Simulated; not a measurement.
# Tl_Li (−1) in a 54-atom cell of LiF (Fm-3m), part 2 of 2

Wanted: the geometry of Tl_Li at charge −1 in LiF (Fm-3m), and the states that it brings. We take a cell of 54 host atoms with 1 Li taken out and 1 Tl put in.

Plane-wave PAW DFT, PBEsol; relaxation and single points of a defect supercell at fixed charge in a uniform background.

So far: The structure; Relaxation, PBEsol.

## 3. Single point on the relaxed structure

Level of this step: plane-wave PAW DFT, PBEsol; single point of a charged defect supercell on the structure relaxed with PBEsol; PAW set soft_1.

The relaxed structure is kept and the sampling changed to a 2×2×2 shifted mesh. This run also reports how far each state near the gap is spread, and the spin density at the nuclei.

The sampling is now a 2×2×2 shifted mesh.

The input, qm1_M1.point/input.yaml:

```yaml
crystal:
  checkpoint: "../qm1_M1.relax.run"
  host: checkpoint
total_charge: -1
basis:
  ecutwfc: 420
  xc_grid: 2
hamiltonian:
  xc: pbesol
  pseudopotentials: { kind: paw, paw: { folder: soft_1 }, xc_functional: pbe }
kpoints:
  mp_grid: { grid: [2, 2, 2], shift: [0.5, 0.5, 0.5] }
magnetization:
  spin_polarized: true
  initial_magnetization: 1
  spin_locking: { lock_magnetization: hard }
scf:
  occupations: { method: fermi_dirac, width: 0.01 }
  max_iter: 60
output:
  forces: true
  eigenvalues: true
  charged_corrections:
    epsilon: 2.09
    static_epsilon: 9.46
    defect_position: [0.666667, 0.666667, 0.333333]
  eigenstates: { localisation: true }
  populations: true
  efg: {}
  band_densities: [{ bands: [v1, v1] }, { bands: [c1, c1] }]
  write_density: true
  write_potential: true
  volumetric_format: npy
  elf: true
checkpoint:
  read: "../qm1_M1.relax.run"
  write: "../qm1_M1.point.run"
  compress: false
  write_wavefunctions: false
  write_every: 100000
```

Launch:

```console
> dft run input.yaml --threads 4 --pin off --max-ram 7536MiB --backend cpu --events-out ev --progress --plain --runs-dir out
```

Numbers of over 12 decimals in the logs are rounded to 6 here.

The log of the run:

```text
[...]
crystal.checkpoint: the structure is that of <dir>, a `relax` run, at its step 7: its result, under pbesol at a charge of -1 e; 54 atoms read, 0 with a starting moment; crystal.structure_sha256 for this input is
Tl: output.efg is read without spin–orbit coupling, which moves field gradients at and beside such atoms by some per cent and up to a factor of two; PAW files take it under magnetization.noncollinear and magnetization.spin_orbit
[...]
Crystal: 54 atoms, lattice volume = 434.138 Å³
Basis set: ecut = 420 eV, 8441 PW (Γ), exchange–correlation on 120×120×120 points (8 copies of the dense FFT grid, shifted against one another)
Bands: 195, of which v1, the nominal top of the filled ones, is band 141 counted from 1 (140 counted from 0)
Symmetry: 1 space group operations
[...]
k-points: 4 of 8 (time reversal used)
[...]
Stability of the state it starts from, as read at its close in the collinear treatment: not read negative (Ritz values of 1 − χ₀K, real part plus size of imaginary part, from 0.99 to 1.1, by its mixing steps under no symmetry); [...]
Starting moments: Σ|m| = 1 μB on 54 of 54 sites; this step starts from the density that it was given
[...]
iter 1 solved again at ethr=9.41e-7 eV; its pass at ethr=3.10e-3 eV (dr2=2.64e-3 eV) is discarded
[...]
SCF iter   8: F=-38255.346309 eV  HF=-38255.346309 eV  |F-HF|=1.02e-10  |Δ(HF+E_count)|=   1.03e-9  Δρ=2.09e-7 (↑2.09e-7 ↓1.64e-7)  dr2=5.11e-10  dr2_m=1.49e-11  M=1.000 μB ∫|m|=1.028 μB  ethr=2.20e-12  ⟨swp⟩=5.5  Hψ=5668  notcnv=0
SCF 1 converged in 8 iterations: F = -38255.346309 eV  dr2 = 5.11e-10
[...]
SCF converged after 8 iterations
[...]
Magnetization: 1.0000 μB (141.0000 up, 140.0000 down)
Absolute magnetization: 1.0401 μB (∫|ρ↑−ρ↓|, with the PAW one-centre terms)
[...]
Per-site moments (μB) at R_I (Å): [(0.000285636, 0.706891), (0.000948732, 0.806949), (0.000377042, 0.814332), [... 51 left out ...]
Free energy (F): -38255.346309 eV
[...]
Internal energy: -38255.346309 eV  (E = F + TS)
E sigma→0 (E₀):  -38255.346309 eV
Fermi energy:    9.810104 (↑ 9.976930, ↓ 7.746257) eV
[...]
--- Forces (eV/Å), atoms counted from 1 ---
  atom   1  Li     0.01218312     0.00183025    -0.00175988
  atom   2  F      0.00431302     0.00339275     0.01036531
  [... 25 atoms left out ...]
  atom  28  F      0.00338862     0.02436844    -0.03824680
  [... 3 atoms left out ...]
  atom  32  F      0.00135966    -0.02893871     0.01019184
  atom  33  Li    -0.01303594     0.00556722     0.01122060
  atom  34  F      0.02857160    -0.01306634    -0.00364698
  [... 4 atoms left out ...]
  atom  39  Li    -0.02137498     0.01293065    -0.02169567
  [... 4 atoms left out ...]
  atom  44  F     -0.02924394     0.00104365     0.01907905
  [... 1 atom left out ...]
  atom  46  F     -0.02781526     0.02305502    -0.00489566
  [... 3 atoms left out ...]
  atom  50  F     -0.00939267    -0.00426820     0.04449497
  atom  51  Tl     0.01108110     0.00594032    -0.00496353
  [... 1 atom left out ...]
  atom  53  Li     0.00146711    -0.01332656     0.01830666
  [... 1 atom left out ...]
  max |Σ_I F_I| component: 5.11e-7 eV/Å
--- PAW observables at the nuclei: V_zz in 10²¹ V/m², potentials from the cell's mean, atoms counted from 1 ---
  [... 54 lines on atoms farther from the defect left out ...]
  atom  28  F  V_zz =    -2.959416   η = 0.0489   by run symmetry: allowed
            electrostatic potential = -736.472374 V   contact ρ = 3116.285690 e/Å³   contact ρ_s (e/Å³): all electrons +0.621753, valence +0.684681
  [... 6 lines on atoms farther from the defect left out ...]
  atom  32  F  V_zz =    -2.975921   η = 0.0521   by run symmetry: allowed
[...]
atom  33  Li V_zz =    -0.048615   η = 0.7869   by run symmetry: allowed
[...]
atom  34  F  V_zz =    -2.964152   η = 0.0476   by run symmetry: allowed
[...]
atom  39  Li V_zz =    -0.048029   η = 0.6722   by run symmetry: allowed
[...]
atom  44  F  V_zz =    -3.030473   η = 0.0401   by run symmetry: allowed
[...]
atom  46  F  V_zz =    -3.015867   η = 0.0515   by run symmetry: allowed
[...]
atom  50  F  V_zz =    -3.007233   η = 0.0443   by run symmetry: allowed
[...]
atom  51  Tl V_zz =   -97.596739   η = 0.0041   by run symmetry: allowed
[...]
atom  53  Li V_zz =    -0.047002   η = 0.8130   by run symmetry: allowed
[...]
--- Charged-cell corrections in eV (Makov–Payne, q = -1.000 e, ε = 2.090 of the electrons, 9.460 with the ions) ---
[...]
E_corr1          = +1.314032  (monopole, q²α_M/2εL)
  F Makov-Payne    = n/a  (the rows are of the electrons' constant alone; dft place-levels tells what screens the charge)
[...]
--- Band table (eV; the first three rows and the last of 8) ---
[...]
[... further k-points left out ...]
--- Löwdin populations: 54 sites ---
  site symbol       q [e]    m [muB]
     0     Li      2.2220     0.0008
     1      F      7.7219     0.0008
  [... 25 atoms left out ...]
    27      F      7.6765     0.0189
  [... 3 atoms left out ...]
    31      F      7.6762     0.0192
    32     Li      2.2297     0.0182
    33      F      7.6769     0.0191
  [... 4 atoms left out ...]
    38     Li      2.2297     0.0183
  [... 4 atoms left out ...]
    43      F      7.6763     0.0194
  [... 1 atom left out ...]
    45      F      7.6772     0.0193
  [... 3 atoms left out ...]
    49      F      7.6761     0.0193
    50     Tl     13.3238     0.6637
  [... 1 atom left out ...]
    52     Li      2.2297     0.0180
  [... 1 atom left out ...]
  spilling = 0.005943 (of n_electrons = 281.000000)
--- Band densities, each state counted as filled ---
  window                                       electrons  max residual (eV)  cut levels
  bands: [v1, v1]                    1.000000 + 1.000000             1.7e-4           0
  bands: [c1, c1]                    1.000000 + 1.000000             9.0e-5           0
```

It took 77 s on 4 threads of Arm Neoverse V1, shared host; peak memory 2 GiB.

Under PBEsol at a 2×2×2 shifted mesh the largest force component on this structure is 0.04 eV/Å.

States next to the filling edge at the first k-point, on the run's own zero (eigenstates.tsv). The participation number counts the atoms that a state is spread over, of 54; bands count from 0.

```csv
spin,band,energy (eV),occupation,participation,largest share on,share
down,134,1.994,1.00,12.7,F34,0.12
down,135,2.040,1.00,13.9,F12,0.11
down,136,2.043,1.00,12.9,F2,0.12
down,137,2.241,1.00,9.7,F32,0.17
down,138,2.248,1.00,9.6,F44,0.18
down,139,5.184,1.00,5.2,Tl51,0.39
down,140,10.186,0.00,11.4,Tl51,0.24
down,141,10.809,0.00,10.7,Tl51,0.25
down,142,10.819,0.00,10.7,Tl51,0.25
down,143,11.319,0.00,43.0,F6,0.05
down,144,12.283,0.00,48.0,Li5,0.03
up,135,2.005,1.00,14.5,F12,0.11
up,136,2.010,1.00,11.7,F42,0.13
up,137,2.196,1.00,10.0,F32,0.17
up,138,2.202,1.00,9.9,F44,0.17
up,139,4.952,1.00,5.6,Tl51,0.37
up,140,9.320,1.00,10.5,Tl51,0.25
up,141,10.628,0.00,10.6,Tl51,0.25
up,142,10.637,0.00,10.6,Tl51,0.25
up,143,11.292,0.00,42.9,F6,0.05
up,144,12.234,0.00,45.3,F26,0.04
up,145,12.310,0.00,44.4,F52,0.04
```

Under PBEsol at the first k-point of a 2×2×2 shifted mesh, the highest filled state is spin up, spread over 10 of 54 atoms, and the lowest empty one, 0.87 eV above it, is spin down, spread over 11 of 54 atoms.

Valence electrons by atom (Löwdin), nearest atoms first, with the excess over far atoms of the same element, which can also hold differences between inequivalent host sites (the log counts sites from 0):

```csv
atom,distance from the centre (Å),electrons,excess
Tl51,0.02,13.324,-
F34,2.40,7.677,-0.045
F28,2.41,7.677,-0.045
F32,2.41,7.676,-0.046
F50,2.41,7.676,-0.046
F46,2.41,7.677,-0.045
F44,2.42,7.676,-0.045
Li53,2.83,2.230,0.007
```

The largest moments in the atoms' spheres: Tl51 0.06, F44 0.02, F50 0.02, F46 0.02, F32 0.02, F34 0.02 μB.

Contact couplings A = (2/3) μ0 ge μB gN μN ρs / (2S h), for each element's most abundant magnetic isotope:

```csv
atom,isotope,distance from the centre (Å),contact spin density (e/Å³),A (MHz)
Tl51,205Tl,0.02,-10.9,-4240.8
F46,19F,2.41,0.646,402.8
F34,19F,2.40,0.641,399.8
F50,19F,2.41,0.639,398.3
F32,19F,2.41,0.637,397.2
F44,19F,2.42,0.635,396.1
F28,19F,2.41,0.622,387.6
F26,19F,3.54,0.549,342.4
F52,19F,3.53,0.536,334.3
Li49,7Li,2.85,0.115,29.6
```

Spin density in the ac plane at fractional y = 0.667, through the centre, with atoms of Li and Tl within 0.45 Å of it.

Ten even steps from '_' (0.000 e/Å³) to '@' (0.080 e/Å³), each cell a mean:
```
________________________________..______________
________________________________________________
________________________________________________
________________________________________________
________________________________________________
________________________________________________
________________________________________________
________________________________..______________
________________________________________________
____________________________..::::..____________
__________________________..::====--::..________
____________________________::++****++::..______
____________________________..==##%%##++::..____
__________________........______--%%@@##==::____
__________________..::----..______::%%@@**==..__
..____________..__..--++**==__..::__--##**==::..
__________________..--++##%%--__..____==++==::__
____________________::==##@@%%--______..::::..__
____________________..::++##@@%%==..______....__
______________________..::==##%%**--..__________
________________________..::==++++--..__________
__________________________..::----::..__________
______________________________........__________
________________________________________________
```
Columns run along a (8.5 Å), rows up along c (8.5 Å). Atoms in or near the plane, at fractional coordinates: Li at (0.01, 0.99), Li at (0.00, 0.33), Li at (0.00, 0.67), Li at (0.33, 0.00), Li at (0.33, 0.33), Li at (0.33, 0.67), Li at (0.67, 0.00), Tl at (0.67, 0.33), Li at (0.67, 0.67).

ELF in the ac plane at fractional y = 0.667, through the centre, with atoms of Li and Tl within 0.45 Å of it. It is the smooth field of the valence electrons, not physical close to the nuclei.

Values, 13 rows by 16 columns, each cell a mean:
```
0.64 0.20 0.06 0.12 0.09 0.48 0.31 0.04 0.11 0.07 0.36 0.51 0.04 0.09 0.08 0.16
0.03 0.05 0.06 0.20 0.15 0.03 0.05 0.05 0.14 0.18 0.05 0.04 0.05 0.10 0.20 0.08
0.05 0.17 0.15 0.05 0.05 0.03 0.11 0.17 0.07 0.06 0.04 0.07 0.18 0.09 0.06 0.05
0.32 0.07 0.11 0.04 0.38 0.51 0.07 0.09 0.07 0.10 0.52 0.19 0.08 0.09 0.04 0.43
0.80 0.15 0.05 0.05 0.20 0.72 0.27 0.03 0.04 0.06 0.62 0.68 0.04 0.06 0.05 0.36
0.07 0.04 0.08 0.19 0.09 0.04 0.04 0.04 0.08 0.11 0.13 0.12 0.04 0.11 0.19 0.07
0.05 0.14 0.10 0.08 0.09 0.04 0.06 0.09 0.23 0.34 0.40 0.41 0.25 0.09 0.09 0.07
0.13 0.10 0.15 0.04 0.14 0.20 0.05 0.17 0.37 0.34 0.24 0.38 0.47 0.29 0.05 0.22
0.84 0.13 0.04 0.04 0.31 0.90 0.33 0.20 0.43 0.31 0.06 0.10 0.39 0.41 0.13 0.56
0.26 0.08 0.07 0.17 0.08 0.21 0.17 0.09 0.37 0.46 0.31 0.21 0.38 0.33 0.13 0.06
0.04 0.09 0.07 0.14 0.13 0.04 0.07 0.08 0.13 0.33 0.44 0.40 0.34 0.20 0.08 0.05
0.03 0.13 0.16 0.05 0.05 0.04 0.10 0.17 0.07 0.05 0.13 0.15 0.12 0.07 0.03 0.04
0.58 0.08 0.06 0.04 0.35 0.76 0.17 0.06 0.04 0.13 0.78 0.38 0.03 0.04 0.03 0.49
```
Columns run along a (8.5 Å), rows up along c (8.5 Å). Atoms in or near the plane, at fractional coordinates: Li at (0.01, 0.99), Li at (0.00, 0.33), Li at (0.00, 0.67), Li at (0.33, 0.00), Li at (0.33, 0.33), Li at (0.33, 0.67), Li at (0.67, 0.00), Tl at (0.67, 0.33), Li at (0.67, 0.67).

Electrostatic potential energy in the ac plane at fractional y = 0.667, through the centre, with atoms of Li and Tl within 0.45 Å of it. With pseudopotentials it is smooth inside the atoms' cores, unlike the true potential.

Ten even steps from '0' (-34 eV) to '9' (8 eV), each cell a mean:
```
026999841279998312799984
547999986579999755799998
888999999899999988999999
999999999999999999999999
999999999999999999999999
899998668999997789999977
479998423799985347999853
048998510489996104899961
137999841389998412799984
557999986689999855799998
989999999999999998999999
999999999999999999999999
999999999999876689999999
899999778999841137999977
479998534799830002799852
048999510489950000289961
137999841379982000069984
557999985579997200159998
989999999899999743379999
999999999999999998889999
999999999999999999999999
899999778999997789999987
479998534799985347999964
048999510489995104899962
```
Columns run along a (8.5 Å; values clipped at the 3rd and 97th percentile), rows up along c (8.5 Å). Atoms in or near the plane, at fractional coordinates: Li at (0.01, 0.99), Li at (0.00, 0.33), Li at (0.00, 0.67), Li at (0.33, 0.00), Li at (0.33, 0.33), Li at (0.33, 0.67), Li at (0.67, 0.00), Tl at (0.67, 0.33), Li at (0.67, 0.67).

From the caveats of place-levels on the PBEsol run of this state at a 2×2×2 shifted mesh, each cut to its opening words:

- charge −1 (1 μB): its alignment with the host at atomic sites is doubtful: the cell is too small to show whether the defect's potential has decayed: take a larger one

## 4. Summary of results

```
charge                                                                 : −1
total moment                                                           : 1.00 μB, locked in the input
energy gained in the first finished relaxation of this state as set up : 9.74 eV, from the randomly displaced start
largest displacement from the ideal sites                              : 0.45 Å
neighbours of Tl51                                                     : F 2.41, F 2.41, F 2.41, F 2.41, F 2.41, F 2.41 Å
correction by place-levels, image charge and alignment (PBEsol)        : -0.40 eV
move of Tl51 off its site                                              : 0.01 Å
highest filled state at the first k-point                              : spin up, spread over 10 of 54 atoms
lowest empty state at the first k-point                                : 0.87 eV above it, spin down, spread over 11 of 54 atoms
largest contact hyperfine coupling                                     : -4241 MHz (205Tl, Tl51)
```

What this shows: At charge −1 the cell relaxes by 9.74 eV from its start (a figure that depends in part on that start) in its first finished relaxation; after the last one (PBEsol) atoms stand up to 0.45 Å from the ideal sites; at the first k-point the highest filled state is spread over 10 of 54 atoms and the lowest empty one lies 0.87 eV above it. place-levels (PBEsol) holds charge −1 at 1 μB, and puts (0/−1) at 8.43 eV above the valence top, with a gap of 9.06 eV. The energy fell by 9.738 eV from the randomly displaced start; against the sites as typed, F44 ends farthest off, by 0.45 Å, once the mean shift is taken out. Against a neutral run at the same places, place-levels reads the difference in charge as narrow (0.96 Å where it is widest against the cell, wide from 1.20 Å); the carrier so read can be that of either run. Limits: the images are only 8.5 Å apart; PBEsol makes the gap too small and tends to spread out bound carriers; spin–orbit coupling, which can matter with heavy atoms, is left out.

[Logs are printed without paths, hosts, clocks, repeated set-up lines and the standing remarks that a program may print on its own settings, such as how far it seeks lower states.]

[Hosts, paths, dates, database ids (printed as entryN), source tags and the programs' standing remarks are cut or masked in the printed files.]

[A defect's name tells the site on which it was built; relaxed atoms can leave that site.]

[For some hosts the program warned that the k-mesh of the response run may be too coarse for force constants and the static dielectric constant; such warnings are not shown here.]
